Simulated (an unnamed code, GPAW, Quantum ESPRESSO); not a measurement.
# Bands by layer and vacuum level of monolayer VO2, part 2 of 3

Aim: the bands that angle-resolved photoemission would see on monolayer VO2, and the vacuum level.

unnamed code, Quantum ESPRESSO 7.5 and GPAW 26.7.0; DFT, PBEsol+U, plane-wave PAW, default files, scalar-relativistic (the session's first sound run).

So far, gap on the k-mesh (eV): step 3 (relaxing the atoms) 0.990.

### Step 4. Layer-resolved bands, DOS and potential (continued)

From the valence-band maximum. The planar mean, electrostatic potential by z:

z (Å), planar mean, electrostatic potential (eV) and a bar from the least value:
```
        0        7.5 ##############################
        1        7.5 ##############################
        2        7.5 ##############################
        3        7.5 ##############################
        4        7.5 ##############################
        5        7.5 ##############################
        6        7.4 ##############################
        7        2.7 #######################
        8      -11.6 
        9      -11.5 
       10        4.0 #########################
       11        7.4 ##############################
       12        7.5 ##############################
       13        7.5 ##############################
       14        7.5 ##############################
       15        7.5 ##############################
       16        7.5 ##############################
```

The intensity has structure finer than the step of the table below, so its rows give means over 1 eV, whole bins alone (the curve runs from -20.4 to 1.44 eV). Peaks (eV: height): O K -4.5: 88.1, -2.7: 99.9, -1.3: 78.9; O K, E along x -4.6: 104, -2.6: 100; O K, E along y -4.6: 99.8, -2.7: 99.7; O K, E along z -4.2: 66.1, -2.7: 102, -1.2: 132; V L-alpha -17.2: 18.7, -4.7: 99.8, -2.8: 68.2, -0.4: 64.1.

Shapes are the site's partial DOS without matrix elements, which overweights lines from ligand s bands. Intensity against emission energy less the core level's binding energy, zero at the valence-band maximum; means over each step; values in % of the unpolarised maximum:

```csv
emission energy less the core level's binding energy (eV),O K,"O K, E along x","O K, E along y","O K, E along z",V L-alpha
-19,0.255,0.118,0.116,0.531,1.64
-18,0.721,0.301,0.296,1.57,7.36
-17,0.767,0.352,0.342,1.61,15.9
-16,0.241,0.160,0.157,0.406,4.31
-15,0.158,0.143,0.142,0.189,1.11
-14,0.164,0.164,0.163,0.167,0.612
-13,0.191,0.198,0.197,0.178,0.477
-12,0.236,0.250,0.248,0.209,0.458
-11,0.304,0.327,0.324,0.261,0.511
-10,0.414,0.451,0.446,0.345,0.642
-9,0.607,0.670,0.660,0.491,0.906
-8,1.00,1.13,1.10,0.779,1.50
-7,2.26,2.70,2.45,1.64,3.61
-6,14.0,17.3,15.7,9.22,21.4
-5,66.5,78.8,77.3,43.3,81.7
-4,80.3,88.9,93.4,58.5,73.4
-3,81.2,79.7,85.4,78.6,61.2
-2,73.1,76.0,68.4,74.9,38.2
-1,61.4,40.2,38.7,105,46.1
0,13.8,8.03,8.99,24.3,40.6
```

Sums over each group's atoms; left-over states aren't shared out by site. Site centres, by row:

| group | element | shell | occupied states | centre of occupied part (eV) | centre up to the window's top (eV) |
| --- | --- | --- | --- | --- | --- |
| layer 1 | O | 2s | 1.785 | -16.6 | -15.17 |
| layer 1 | O | 2p | 4.833 | -3.13 | -1.96 |
| layer 2 | V | 4s | 0.3797 | -12.79 | -4.679 |
| layer 2 | V | 3d | 3.163 | -4.272 | 0.9049 |
| layer 3 | O | 2s | 1.785 | -16.6 | -15.17 |
| layer 3 | O | 2p | 4.833 | -3.13 | -1.96 |

The broadened DOS, unweighted empty DOS by E, zero at the valence-band maximum; read off at these points:

E (eV), broadened DOS, unweighted empty DOS (states/eV/cell) and a bar:
```
    -0.96       0.00 
    -0.76       0.00 
    -0.46       0.00 
    -0.26       0.00 
     0.04       0.00 
     0.24       0.00 
     0.54       0.00 
     0.74       0.02 
     0.94       0.09 #
     1.24       0.43 ####
     1.44       1.03 ##########
     1.74       2.22 ######################
     1.94       2.63 #########################
     2.24       2.49 ########################
     2.44       2.54 #########################
     2.64       2.68 ##########################
     2.94       1.73 #################
     3.14       0.88 #########
     3.44       0.93 #########
     3.64       1.62 ################
     3.94       2.55 #########################
     4.14       2.65 ##########################
     4.44       2.80 ###########################
     4.64       3.10 ##############################
     4.84       2.83 ###########################
     5.14       1.90 ##################
     5.34       1.36 #############
     5.64       0.50 #####
     5.84       0.15 #
     6.14       0.01 
     6.34       0.02 
     6.54       0.09 #
     6.84       0.25 ##
     7.04       0.32 ###
     7.34       0.55 #####
     7.54       0.71 #######
     7.84       0.82 ########
     8.04       0.84 ########
```

The spectra weight each projected shell by its atomic cross section (Dirac–Hartree–Slater) and angular factor, for unpolarised light with the analyser at 60° from the beam. Broadening, on top of any smearing of the DOS itself: a Gaussian of 0.3 eV and a Lorentzian of 0.2 eV plus 0.03 times the binding energy (full widths), Fermi edge at 300 K. Each atom is damped by exp[−depth/(λ cos θ)], θ = 0° from the normal, λ from the universal curve. Curves are cut 10 eV under the photon energy, above any shell that the free atom's threshold puts out of reach, or at the lower edge of the window: 11.2 eV at 21.2 eV, 20.4 eV at 40.8 eV, 20.4 eV at 60 eV, 20.4 eV at 1486.7 eV and 20.4 eV at 9251.7 eV. A star in tables and legends marks shells that hold the states left over by the projection (0.6 % of the filled ones), a stand-in for orbitals that the files don't project on. Dipole terms alone, which is rough above 3 keV; no background, satellites or final-state effects.

Share of each shell in the spectrum's area (%), by photon energy:

```csv
shell,21.2 eV,40.8 eV,60 eV,1486.7 eV,9251.7 eV
O 2s,0.0,6.6,10.6,75.6,88.8
O 2p,82.6,68.2,61.6,12.7,2.4
V 4s,0.0,0.1,0.1,2.2,7.6
V 3d,17.4,25.1,27.6,9.3,1.0
```

Regions along c: top from 9.9 to 13.4 Å, middle from 7.9 to 9.1 Å.

States with weight above 0.08 nearest the zero at S of the zone, within the window kept, -6.3 to 5.1 eV (levels that the program groups as degenerate share a row):

```csv
E (eV),"weight, total","weight, top","weight, middle",spin
-2.47,1.00,0.09,0.33,down
-2.35,1.00,0.02,0.20,down
-2.31,1.00,0.02,0.20,up
-1.53,1.00,0.09,0.24,down
-1.46,1.00,0.10,0.24,up
-0.99,1.00,0.01,0.82,up
1.51,1.00,0.02,0.71,up
1.89,1.00,0.01,0.81,up
2.34,1.00,0.03,0.64,down
2.73,1.00,0.00,0.88,down
```

States with weight above 0.08 nearest the zero at Γ of the zone, within the window kept, -6.3 to 5.1 eV (levels that the program groups as degenerate share a row):

```
E (eV)  weight, total  weight, top  weight, middle  spin
 -1.55           1.00         0.12            0.31  down
 -1.48           1.00         0.12            0.31    up
 -1.21           1.00         0.03            0.13  down
 -1.13           1.00         0.03            0.14  down
 -1.13           1.00         0.03            0.13    up
 -1.06           1.00         0.03            0.13    up
 -0.83           1.00         0.01            0.77    up
  0.98           1.00         0.00            0.81    up
  1.80           1.00         0.00            0.81  down
  2.21           1.00         0.03            0.59    up
```

States with weight above 0.08 nearest the zero at N of the zone, within the window kept, -6.3 to 5.1 eV (levels that the program groups as degenerate share a row):

| E (eV) | weight, total | weight, top | weight, middle | spin |
| --- | --- | --- | --- | --- |
| -2.72 | 1.00 | 0.02 | 0.21 | down |
| -2.69 | 1.00 | 0.02 | 0.21 | up |
| -2.57 | 1.00 | 0.09 | 0.36 | down |
| -1.61 | 1.00 | 0.09 | 0.24 | down |
| -1.57 | 1.00 | 0.09 | 0.25 | up |
| -0.50 | 1.00 | 0.05 | 0.54 | up |
| 1.70 | 1.00 | 0.00 | 0.94 | up |
| 1.80 | 1.00 | 0.01 | 0.79 | up |
| 2.58 | 1.00 | 0.00 | 0.94 | down |
| 2.63 | 1.00 | 0.01 | 0.75 | down |

States with weight above 0.08 nearest the zero at P of the zone, within the window kept, -6.3 to 5.1 eV (levels that the program groups as degenerate share a row):

```csv
E (eV),"weight, total","weight, top","weight, middle",spin
-2.72,1.00,0.02,0.21,down
-2.69,1.00,0.02,0.21,up
-2.57,1.00,0.09,0.36,down
-1.61,1.00,0.09,0.24,down
-1.57,1.00,0.09,0.25,up
-0.50,1.00,0.05,0.54,up
1.70,1.00,0.00,0.94,up
1.80,1.00,0.01,0.79,up
2.58,1.00,0.00,0.94,down
2.63,1.00,0.01,0.75,down
```

The largest force component on a free atom is 0.005 eV/Å, so the atoms are at rest for these settings too.

### Step 5. The same cell in Quantum ESPRESSO

This step: DFT, PBEsol+U, plane waves, ultrasoft GBRV pseudopotentials, scalar-relativistic (Quantum ESPRESSO 7.5).

The main run's cell is run in Quantum ESPRESSO, with other potentials, to see which digits hang on the program.

Contents of scf.in:

```
&control
  calculation = 'scf'
  prefix = 'pes'
  outdir = './tmp'
  pseudo_dir = './pp'
  tprnfor = .true.
/
&system
  ibrav = 0
  nat = 3
  ntyp = 2
  ecutwfc = 40.0
  ecutrho = 200.0
  occupations = 'smearing'
  nbnd = 21
  smearing = 'fd'
  degauss = 0.00147
  nspin = 2
  starting_magnetization(2) = 0.154
/
&electrons
  conv_thr = 1.8e-08
  mixing_beta = 0.3
  electron_maxstep = 120
  mixing_mode = 'local-TF'
/
ATOMIC_SPECIES
O 15.9990 o_pbesol_v1.2.uspp.F.UPF
V 50.9415 v_pbesol_v1.4.uspp.F.UPF
CELL_PARAMETERS angstrom
 2.943202433 -0.000000000 0.000000000
 1.344997885 2.617903981 0.000000000
 0.000000000 0.000000000 16.931666575
ATOMIC_POSITIONS crystal
O 0.366418986 0.366418986 0.554490087
V 0.690911298 0.690911298 0.500000000
O 0.015403611 0.015403611 0.445509913
K_POINTS automatic
10 10 1 0 0 0
HUBBARD (ortho-atomic)
U V-3d 3.25
```

The run is started by

```console
$ OMP_NUM_THREADS=1 mpirun -n 4 pw.x -nk 4 -in scf.in > scf.out
```

Numbers from this step:

```
free energy            : -2849.3512 eV
Fermi energy           : -2.973 eV
absolute magnetization : 1.26 μB
magnetization          : 1 μB
site moments           : -0.0572, 0.8442, -0.0573 μB
gap on the k-mesh      : 0.9351 eV
```

The cell carries a net spin moment of 1.00 μB and an absolute one of 1.26 μB.

### Step 6. Quantum ESPRESSO: planar potential

pp.x writes the bare plus Hartree potential and average.x takes its planar mean, whose flat part in the vacuum is the vacuum level.

Contents of pp.in:

```
&inputpp
  prefix = 'pes'
  outdir = './tmp'
  filplot = 'v.dat'
  plot_num = 11
/
```

Contents of average.in:

```
1
v.dat
1.0
400
3
3.779
```

The run is started by

```console
$ OMP_NUM_THREADS=1 pp.x -in pp.in > pp.out
$ OMP_NUM_THREADS=1 average.x < average.in > average.out
```

Numbers from this step:

```yaml
ionisation_potential_upper_face: 7.440 eV
upper_vacuum_level_less_the_lowest_empty_level_kohn_sham_affinity: 6.505 eV
ionisation_potential_lower_face: 7.440 eV
```

From the valence-band maximum. Planar mean, electrostatic potential against z:

z (Å), planar mean, electrostatic potential (eV) and a bar from the least value:
```
      0.0        7.4 ##############################
      0.5        7.4 ##############################
      1.0        7.4 ##############################
      1.5        7.4 ##############################
      2.0        7.4 ##############################
      2.5        7.4 ##############################
      3.0        7.4 ##############################
      3.5        7.4 ##############################
      4.0        7.4 ##############################
      4.5        7.4 ##############################
      5.0        7.4 ##############################
      5.5        7.4 ##############################
      6.0        7.3 ##############################
      6.5        6.8 #############################
      7.0        3.4 #########################
      7.5       -8.2 ###########
      8.0      -12.2 #######
      8.5      -17.6 
      9.0      -11.5 #######
      9.5       -7.0 #############
     10.0        4.4 ##########################
     10.5        7.0 #############################
     11.0        7.4 ##############################
     11.5        7.4 ##############################
     12.0        7.4 ##############################
     12.5        7.4 ##############################
     13.0        7.4 ##############################
     13.5        7.4 ##############################
     14.0        7.4 ##############################
     14.5        7.4 ##############################
     15.0        7.4 ##############################
     15.5        7.4 ##############################
     16.0        7.4 ##############################
     16.5        7.4 ##############################
```

### Step 7. Projected DOS and spectra

projwfc.x splits the states by atom and shell, which the spectra need, since each shell has its own cross section.

Contents of projwfc.in:

```
&projwfc
  prefix = 'pes'
  outdir = './tmp'
  filpdos = 'pes'
  ngauss = 0
  degauss = 0.00882
  DeltaE = 0.05
  Emin = -32.97
  Emax = 9.03
/
```

The run is started by

```console
$ OMP_NUM_THREADS=1 mpirun -n 4 projwfc.x -in projwfc.in > projwfc.out
```

This step gave:

- gap from the DOS mesh: 0.935 eV
- share of occupied states in no projected shell: 0.0055 of the occupied states in the window

### Step 8. Quantum ESPRESSO: bands

The bands are solved at chosen points on the fixed potential, and their plane-wave coefficients give each state's share by layer.

Contents of bands.in:

```
&control
  calculation = 'bands'
  prefix = 'pes'
  outdir = './tmp'
  pseudo_dir = './pp'
  verbosity = 'high'
/
&system
  ibrav = 0
  nat = 3
  ntyp = 2
  ecutwfc = 40.0
  ecutrho = 200.0
  occupations = 'smearing'
  nbnd = 21
  smearing = 'fd'
  degauss = 0.00147
  nspin = 2
  starting_magnetization(2) = 0.154
/
&electrons
  conv_thr = 1.8e-08
  mixing_beta = 0.3
  electron_maxstep = 120
  mixing_mode = 'local-TF'
  diago_full_acc = .true.
/
ATOMIC_SPECIES
O 15.9990 o_pbesol_v1.2.uspp.F.UPF
V 50.9415 v_pbesol_v1.4.uspp.F.UPF
CELL_PARAMETERS angstrom
 2.943202433 -0.000000000 0.000000000
 1.344997885 2.617903981 0.000000000
 0.000000000 0.000000000 16.931666575
ATOMIC_POSITIONS crystal
O 0.366418986 0.366418986 0.554490087
V 0.690911298 0.690911298 0.500000000
O 0.015403611 0.015403611 0.445509913
K_POINTS crystal
48
 0.50000000 0.00000000 0.00000000 1
 0.45833333 0.00000000 0.00000000 1
 0.41666667 0.00000000 0.00000000 1
 0.37500000 0.00000000 0.00000000 1
 0.33333333 0.00000000 0.00000000 1
 0.29166667 0.00000000 0.00000000 1
 ! [... 40 more points ...]
 0.04545455 -0.04545455 0.00000000 1
 0.02272727 -0.02272727 0.00000000 1
HUBBARD (ortho-atomic)
U V-3d 3.25
```

The run is started by

```console
$ OMP_NUM_THREADS=1 mpirun -n 4 pw.x -nk 4 -in bands.in > bands.out
```

A(k,E), total, spin up over k along the path and E. Zero: valence-band maximum.

Values in eV⁻¹, 12 rows by 16 columns, each cell a mean:
```
1.17 0.96 1.26 1.46 1.48 1.40 0.97 1.16 1.44 1.46 1.35 1.09 0.99 1.02 1.43 1.42
0.57 0.80 0.49 0.12 0.12 0.40 0.85 0.64 0.33 0.34 0.49 0.76 0.85 0.80 0.29 0.11
0.34 0.51 0.74 0.78 0.80 0.89 0.98 0.52 0.30 0.35 0.64 0.89 0.83 0.51 0.63 0.77
1.49 1.35 1.08 0.79 0.78 0.95 0.90 1.35 1.54 1.50 1.22 0.97 1.03 1.36 1.18 0.73
0.16 0.39 0.63 0.47 0.42 0.26 0.34 0.22 0.18 0.17 0.13 0.11 0.13 0.26 0.38 0.51
0.88 1.17 1.07 1.27 1.30 1.14 1.05 0.90 0.91 0.90 0.87 0.66 1.11 1.55 1.30 1.43
1.14 0.61 1.01 2.14 2.23 1.47 0.74 0.92 0.95 0.95 0.87 1.21 0.81 0.38 1.29 2.10
1.59 1.03 0.93 0.26 0.18 0.93 1.13 1.47 1.38 1.50 1.88 1.78 1.47 0.96 0.84 0.18
1.24 1.31 0.47 0.14 0.14 0.28 1.27 1.78 2.18 1.84 1.01 0.79 1.19 1.33 0.27 0.13
0.84 1.57 2.10 1.89 1.82 1.80 1.31 0.50 0.20 0.44 1.09 1.59 1.66 1.97 2.21 1.86
0.85 0.64 0.51 0.78 0.85 0.80 0.83 0.76 0.41 0.62 0.83 0.56 0.34 0.26 0.44 0.81
0.08 0.06 0.06 0.06 0.07 0.06 0.07 0.20 0.54 0.33 0.08 0.05 0.05 0.05 0.06 0.07
```
Columns: k along the path (Å⁻¹) from 0 to 4.50 (not evenly spaced); rows upwards: E (eV) from -7.18 to 4.99.

Peaks of A(k,E) at the labelled points: for each region the eleven nearest the zero at most, each over 6 % of that point's highest, and the highest may be left out; weight and spread sum the levels within three half widths or 0.3 eV, so near peaks share levels. Peaks of the spectral function, the first 40 of 126 rows:

```
point  weight on  E (eV)  A (1/eV)  weight near the peak  rms spread of levels (eV)
    S      total   -3.92     6.501                     4                      0.124
    S      total   -2.74     3.337                     4                      0.173
    S      total   -2.38     5.989                     4                      0.173
    S      total   -1.52     4.367                     2                      0.042
    S      total      -1     2.579                     1                          0
    S      total    1.46     2.544                     2                        0.2
    S      total    1.84     2.684                     2                        0.2
    S      total    2.36     2.726                     2                      0.192
    S      total    2.72     2.629                     2                      0.192
    S      total    3.64     2.595                     2                      0.203
    S      total    4.04      2.66                     2                      0.203
    S        top   -5.56     0.156                 0.105                      0.115
    S        top   -3.94     0.397                 0.211                      0.093
    S        top   -2.76     0.335                 0.311                      0.172
    S        top   -2.46     0.424                 0.311                      0.172
    S        top   -1.52     0.552                 0.271                      0.042
    S        top    1.46     0.098                 0.058                      0.181
    S        top    1.84     0.059                 0.058                      0.181
    S        top    2.34     0.117                 0.054                      0.094
    S        top    4.04     0.082                 0.042                      0.162
    S        top    4.76     0.117                 0.056                       0.04
    S     middle   -3.92     2.223                  1.43                      0.132
    S     middle   -2.74     1.213                 1.328                      0.177
    S     middle    -2.4     1.917                 1.328                      0.177
    S     middle   -1.52     1.488                 0.643                      0.042
    S     middle   -0.98     1.865                 0.805                          0
    S     middle    1.46     1.687                 1.444                      0.199
    S     middle    1.84     2.047                 1.444                      0.199
    S     middle    2.36     1.703                 1.448                      0.188
    S     middle    2.72     2.172                 1.448                      0.188
    S     middle    3.64     2.092                 1.579                      0.203
    S     middle    4.04     2.001                 1.579                      0.203
    Γ      total   -5.26     3.179                     3                      0.172
    Γ      total   -4.88     6.708                     5                      0.201
    Γ      total   -4.38     3.101                     3                      0.186
    Γ      total   -1.52     5.323                     6                       0.19
    Γ      total   -1.16     8.551                     7                      0.238
    Γ      total    0.94     2.334                     1                          0
    Γ      total    1.82     2.702                     2                      0.182
    Γ      total     2.2     3.215                     3                      0.242
```

Levels are drawn here with a half width of 0.15 eV, so heights of A(k,E) don't compare between steps with other widths.

[end of part 2 of 3]

[Logs are printed without paths, hosts, clocks, repeated set-up lines and the standing remarks that a program may print on its own settings, such as how far it seeks lower states.]

[Hosts, paths, dates, database ids (printed as entryN), source tags and the programs' standing remarks are cut or masked in the printed files.]

[Maps of the electrostatic potential energy from the unnamed code leave out the sawtooth potential of an applied field or a dipole correction, so their vacuum need not be flat; work functions include it.]
